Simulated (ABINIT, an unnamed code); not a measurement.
# LuAs (Fm-3m): phonons by linear response

How does LuAs (Fm-3m) vibrate, and is this structure a minimum?

Method: DFT PBE, scalar-relativistic, plane waves, PseudoDojo norm-conserving pseudopotentials, in ABINIT 10.8.3.

## (1) Set-up

The structure is cubic, space group Fm-3m (No. 225). The conventional cell has a = 5.676 Å, b = 5.676 Å, c = 5.676 Å, α = 90.00°, β = 90.00°, γ = 90.00°. Nearest to Lu lie 6 As at 2.84 Å. Nearest to As lie 6 Lu at 2.84 Å. Farther neighbours are not listed.

## (2) A first look

A first run with smearing and empty bands tells whether the crystal has a gap, which decides between fixed occupations and smearing later on.

The input, probe.abi:

```
# ground state
tolvrs 1.0d-08
prtden 1
prtwf 1

# basis, mesh and filling
ecut 46.0
ngkpt 6 6 6
nshiftk 1
shiftk 0.0 0.0 0.0
istwfk *1
occopt 7
tsmear 0.005
nband 29
nstep 100
diemac 9.0
prtebands 0
prtgsr 0

# cell and atoms
acell 3*1.0 Angstrom
rprim 
    0.0 2.838190747 2.838190747
    2.838190747 0.0 2.838190747
    2.838190747 2.838190747 0.0
ntypat 2
znucl 71 33
natom 2
typat 1 2
xred 
    0.5 0.5 0.5
    0.0 0.0 0.0
pp_dirpath "./pseudo"
pseudos "Lu.upf, As.upf"
```

Launch:

```
> OMP_NUM_THREADS=1 mpirun -n 16 abinit probe.abi > probe.log
```

Numbers of over 12 decimals in the logs are rounded to 6 here.

probe.abo, the main output file:

```text
[banners, grids, parts of the stress and lines that vanish by symmetry left out]
- input  file    -> probe.abi
- output file    -> probe.abo
- root for input  files -> probei
[...]
Symmetries : space group Fm -3 m (#225); Bravais cF (face-center cubic)
[...]
mpw =        4645          nfft =      110592          nkpt =          16
[...]
== DATASET  1 ==================================================================
[...]
cutoff_energies: {ecut:  46.0, pawecutdg:  -1.0, }
[...]
ETOT  1  -320.08488552761    -3.201E+02 7.407E-01 1.531E+05
 ETOT  2  -295.11404100467     2.497E+01 9.780E-01 5.232E+05
 ETOT  3  -341.67532151870    -4.656E+01 6.554E-01 8.527E+04
 ETOT  4  -349.73435715601    -8.059E+00 8.152E-02 2.408E+04
 ETOT  5  -350.81358485991    -1.079E+00 3.388E-02 1.583E+04
[...]
ETOT 20  -352.65938481859    -1.853E-10 2.736E-06 8.211E-08
 ETOT 21  -352.65938481863    -3.735E-11 8.876E-07 3.882E-09
 At SCF step   21       vres2   =  3.88E-09 < tolvrs=  1.00E-08 =>converged.
[...]
sigma(1 1)= -1.48744027E-05  sigma(3 2)=  0.00000000E+00
  sigma(2 2)= -1.48744027E-05  sigma(3 1)=  0.00000000E+00
  sigma(3 3)= -1.48744027E-05  sigma(2 1)=  0.00000000E+00
[...]
convergence: {deltae: -3.735E-11, res2:  3.882E-09, residm:  8.876E-07, diffor: null, }
etotal    :  -3.52659385E+02
[...]
sigma(1 1)= -1.48744027E-05  sigma(3 2)=  0.00000000E+00
  sigma(2 2)= -1.48744027E-05  sigma(3 1)=  0.00000000E+00
  sigma(3 3)= -1.48744027E-05  sigma(2 1)=  0.00000000E+00
[...]
- sigma(1 1)= -4.37620036E-01  sigma(3 2)=  0.00000000E+00
- sigma(2 2)= -4.37620036E-01  sigma(3 1)=  0.00000000E+00
- sigma(3 3)= -4.37620036E-01  sigma(2 1)=  0.00000000E+00
[...]
fcart     -0.0000000000E+00 -0.0000000000E+00 -0.0000000000E+00
           strten     -1.4874402700E-05 -1.4874402700E-05 -1.4874402700E-05
================================================================================

[key lines of the parts left out:]
pressure_GPa:   4.3762E-01
```

Run time: 15 s. Hardware: 16 MPI ranks of Arm Neoverse V1, shared host.

Numbers from this step:

```
volume per atom   : 22.86 Å³
pressure          : 0.4376 GPa
gap on the k-mesh : 0 eV
```

No gap opens on this mesh, so smearing is kept; the printed pressure holds the stress of the finite basis too.

## (3) Relaxing the cell and atoms

The harmonic expansion needs vanishing forces, and a free crystal bears no stress, so cell and atoms are brought to rest. Stress is more sensitive to the basis than forces are: the last 3 Ha under the cutoff are smoothed with ecutsm, and the cutoff is raised above that of the later runs.

The input, relax.abi:

```
# relaxation
ionmov 2
optcell 2
dilatmx 1.08
ntime 40
tolmxf 1.0d-05
tolvrs 1.0d-14
prtwf 0
prtden 0
chksymtnons 0

# basis, mesh and filling
ecut 56.0
ecutsm 3.0
ngkpt 8 8 8
nshiftk 1
shiftk 0.0 0.0 0.0
istwfk *1
occopt 7
tsmear 0.01
nband 29
nstep 100
diemac 1000000.0
prtebands 0
prtgsr 0

# cell and atoms
acell 3*1.0 Angstrom
rprim 
    0.0 2.838190747 2.838190747
    2.838190747 0.0 2.838190747
    2.838190747 2.838190747 0.0
ntypat 2
znucl 71 33
natom 2
typat 1 2
xred 
    0.5 0.5 0.5
    0.0 0.0 0.0
pp_dirpath "./pseudo"
pseudos "Lu.upf, As.upf"
```

Launch:

```
> OMP_NUM_THREADS=1 mpirun -n 16 abinit relax.abi > relax.log
```

relax.abo, the main output file:

```text
[banners, grids, parts of the stress and lines that vanish by symmetry left out]
- input  file    -> relax.abi
- output file    -> relax.abo
- root for input  files -> relaxi
[...]
Symmetries : space group Fm -3 m (#225); Bravais cF (face-center cubic)
[...]
mpw =        7812          nfft =      216000          nkpt =          29
[...]
== DATASET  1 ==================================================================
[...]
-    --> not optimal distribution: autoparal keyword recommended in input file <--
[...]
cutoff_energies: {ecut:  56.0, pawecutdg:  -1.0, }
[...]
ETOT  1  -320.47252621319    -3.205E+02 8.087E-01 2.933E+05
 ETOT  2  -297.14022481446     2.333E+01 7.953E-01 9.511E+05
 ETOT  3  -342.86054477870    -4.572E+01 7.852E-01 1.472E+05
 ETOT  4  -349.99325314412    -7.133E+00 5.875E-02 4.288E+04
 ETOT  5  -350.89861178186    -9.054E-01 1.404E-01 2.944E+04
[...]
At SCF step   22       vres2   =  2.30E-16 < tolvrs=  1.00E-14 =>converged.
[...]
sigma(1 1)= -2.70791501E-05  sigma(3 2)=  0.00000000E+00
  sigma(2 2)= -2.70791501E-05  sigma(3 1)=  0.00000000E+00
  sigma(3 3)= -2.70791501E-05  sigma(2 1)=  0.00000000E+00
[...]
convergence: {deltae:  4.582E-11, res2:  2.305E-16, residm:  1.042E-07, diffor: null, }
etotal    :  -3.52659954E+02
[...]
ETOT  1  -352.65948898044    -3.527E+02 1.608E-06 1.044E+01
[...]
At SCF step   11       vres2   =  4.76E-15 < tolvrs=  1.00E-14 =>converged.
[...]
sigma(1 1)= -2.03227737E-05  sigma(3 2)=  0.00000000E+00
  sigma(2 2)= -2.03227737E-05  sigma(3 1)=  0.00000000E+00
  sigma(3 3)= -2.03227737E-05  sigma(2 1)=  0.00000000E+00
[...]
convergence: {deltae: -1.643E-11, res2:  4.760E-15, residm:  8.429E-06, diffor: null, }
etotal    :  -3.52659972E+02
[...]
ETOT  1  -352.65538075264    -3.527E+02 7.640E-05 9.787E+01
[...]
At SCF step   12       vres2   =  4.22E-16 < tolvrs=  1.00E-14 =>converged.
[...]
sigma(1 1)= -2.21359728E-07  sigma(3 2)=  0.00000000E+00
  sigma(2 2)= -2.21359728E-07  sigma(3 1)=  0.00000000E+00
  sigma(3 3)= -2.21359728E-07  sigma(2 1)=  0.00000000E+00
[...]
convergence: {deltae:  1.194E-12, res2:  4.222E-16, residm:  4.394E-06, diffor: null, }
etotal    :  -3.52659995E+02
[...]
ETOT  1  -352.65999482663    -3.527E+02 5.528E-06 1.169E-02
[...]
ETOT  9  -352.65999536470     4.121E-11 2.635E-05 4.019E-14
 ETOT 10  -352.65999536473    -2.944E-11 1.074E-05 2.924E-16
 At SCF step   10       vres2   =  2.92E-16 < tolvrs=  1.00E-14 =>converged.
[...]
sigma(1 1)= -1.86750829E-09  sigma(3 2)=  0.00000000E+00
  sigma(2 2)= -1.86750828E-09  sigma(3 1)=  0.00000000E+00
  sigma(3 3)= -1.86750827E-09  sigma(2 1)=  0.00000000E+00
[...]
convergence: {deltae: -2.944E-11, res2:  2.924E-16, residm:  1.074E-05, diffor: null, }
etotal    :  -3.52659995E+02
[...]
At Broyd/MD step   4, gradients are converged :
[...]
sigma(1 1)= -1.86750829E-09  sigma(3 2)=  0.00000000E+00
  sigma(2 2)= -1.86750828E-09  sigma(3 1)=  0.00000000E+00
  sigma(3 3)= -1.86750827E-09  sigma(2 1)=  0.00000000E+00
[...]
- sigma(1 1)= -5.49439908E-05  sigma(3 2)=  0.00000000E+00
- sigma(2 2)= -5.49439906E-05  sigma(3 1)=  0.00000000E+00
- sigma(3 3)= -5.49439903E-05  sigma(2 1)=  0.00000000E+00
[...]
fcart     -0.0000000000E+00 -0.0000000000E+00 -0.0000000000E+00
           strten     -1.8675082904E-09 -1.8675082834E-09 -1.8675082730E-09
================================================================================

[key lines of the parts left out:]
pressure_GPa:   5.4944E-05
Total energy (etotal) [Ha]= -3.52659995364725E+02
```

Run time: 2.2 min. Hardware: 16 MPI ranks.

The steps of the relaxation:

```
step  energy less that of the first step (eV)  largest force (eV/Å)  volume (Å³)
   1                                   0.0000                0.0000        45.73
   2                                  -0.0005                0.0000        45.84
   3                                  -0.0011                0.0000        46.18
   4                                  -0.0011                0.0000        46.18
```

```
conventional cell, symmetrised  before  after  change
                         a (Å)   5.676  5.695  +0.3 %
                         b (Å)   5.676  5.695  +0.3 %
                         c (Å)   5.676  5.695  +0.3 %
              volume (Å³/atom)   22.86  23.09  +1.0 %
```

The relaxed structure:

```
Lu As
1.0
     0.00000    2.84758    2.84758
     2.84758    0.00000    2.84758
     2.84758    2.84758    0.00000
Lu As
1 1
Cartesian
  2.8476 2.8476 2.8476
  0.0000 0.0000 0.0000
```

This step gave:

| Property | Result |
| --- | --- |
| volume per atom | 23.09 Å³ |
| pressure | 5.49e-5 GPa |

The volume changes by +1.0 % in this run and stands +1.0 % from the first cell.

## (4) Ground state

First-order wavefunctions inherit every error of the ground state, hence the very tight tolvrs. Smearing stays on, as the first look found no gap above 0.3 eV.

The input, gs.abi:

```
# ground state
tolvrs 1.0d-16
prtden 1
prtwf 1

# basis, mesh and filling
ecut 46.0
ngkpt 8 8 8
nshiftk 1
shiftk 0.0 0.0 0.0
istwfk *1
occopt 7
tsmear 0.01
nband 29
nstep 100
diemac 1000000.0
prtebands 0
prtgsr 0

# cell and atoms
acell 3*1.0 Angstrom
rprim 
    0.0 2.847577753 2.847577753
    2.847577753 0.0 2.847577753
    2.847577753 2.847577753 0.0
ntypat 2
znucl 71 33
natom 2
typat 1 2
xred 
    0.5 0.5 0.5
    0.0 0.0 0.0
pp_dirpath "./pseudo"
pseudos "Lu.upf, As.upf"
```

Launch:

```
> OMP_NUM_THREADS=1 mpirun -n 16 abinit gs.abi > gs.log
```

gs.abo, the main output file:

```text
[banners, grids, parts of the stress and lines that vanish by symmetry left out]
- input  file    -> gs.abi
- output file    -> gs.abo
- root for input  files -> gsi
[...]
Symmetries : space group Fm -3 m (#225); Bravais cF (face-center cubic)
[...]
mpw =        4662          nfft =      110592          nkpt =          29
[...]
== DATASET  1 ==================================================================
[...]
-    --> not optimal distribution: autoparal keyword recommended in input file <--
[...]
cutoff_energies: {ecut:  46.0, pawecutdg:  -1.0, }
[...]
ETOT  1  -319.12391527093    -3.191E+02 7.276E-01 1.572E+05
 ETOT  2  -296.49349224320     2.263E+01 1.180E+00 4.944E+05
 ETOT  3  -342.28918082597    -4.580E+01 8.301E-01 8.009E+04
 ETOT  4  -349.74880581043    -7.460E+00 6.764E-02 2.382E+04
 ETOT  5  -350.85275401062    -1.104E+00 4.334E-02 1.536E+04
[...]
ETOT 22  -352.65981251265     4.150E-12 5.285E-05 2.530E-16
 ETOT 23  -352.65981251263     1.631E-11 3.772E-06 3.091E-19
 At SCF step   23       vres2   =  3.09E-19 < tolvrs=  1.00E-16 =>converged.
[...]
sigma(1 1)=  1.66846077E-05  sigma(3 2)=  0.00000000E+00
  sigma(2 2)=  1.66846077E-05  sigma(3 1)=  0.00000000E+00
  sigma(3 3)=  1.66846077E-05  sigma(2 1)=  0.00000000E+00
[...]
convergence: {deltae:  1.631E-11, res2:  3.091E-19, residm:  3.772E-06, diffor: null, }
etotal    :  -3.52659813E+02
[...]
sigma(1 1)=  1.66846077E-05  sigma(3 2)=  0.00000000E+00
  sigma(2 2)=  1.66846077E-05  sigma(3 1)=  0.00000000E+00
  sigma(3 3)=  1.66846077E-05  sigma(2 1)=  0.00000000E+00
[...]
- sigma(1 1)=  4.90878106E-01  sigma(3 2)=  0.00000000E+00
- sigma(2 2)=  4.90878106E-01  sigma(3 1)=  0.00000000E+00
- sigma(3 3)=  4.90878106E-01  sigma(2 1)=  0.00000000E+00
[...]
fcart     -0.0000000000E+00 -0.0000000000E+00 -0.0000000000E+00
           strten      1.6684607712E-05  1.6684607712E-05  1.6684607712E-05
================================================================================

[key lines of the parts left out:]
pressure_GPa:  -4.9088E-01
```

Wall time 28 s (16 MPI ranks); 7.5 min of CPU time.

Read from the output:

```yaml
pressure: -0.4909 GPa
```

The cell stands at -0.49 GPa: the relaxation ran with a smoothed and higher cutoff, and the difference is a stress of the finite basis.

[end of part 1 of 4]

[Host names and launcher messages were left out of these logs when they were recorded.]

[Logs are printed without paths, hosts, clocks, repeated set-up lines and the standing remarks that a program may print on its own settings, such as how far it seeks lower states.]

[Hosts, paths, dates, database ids (printed as entryN), source tags and the programs' standing remarks are cut or masked in the printed files.]
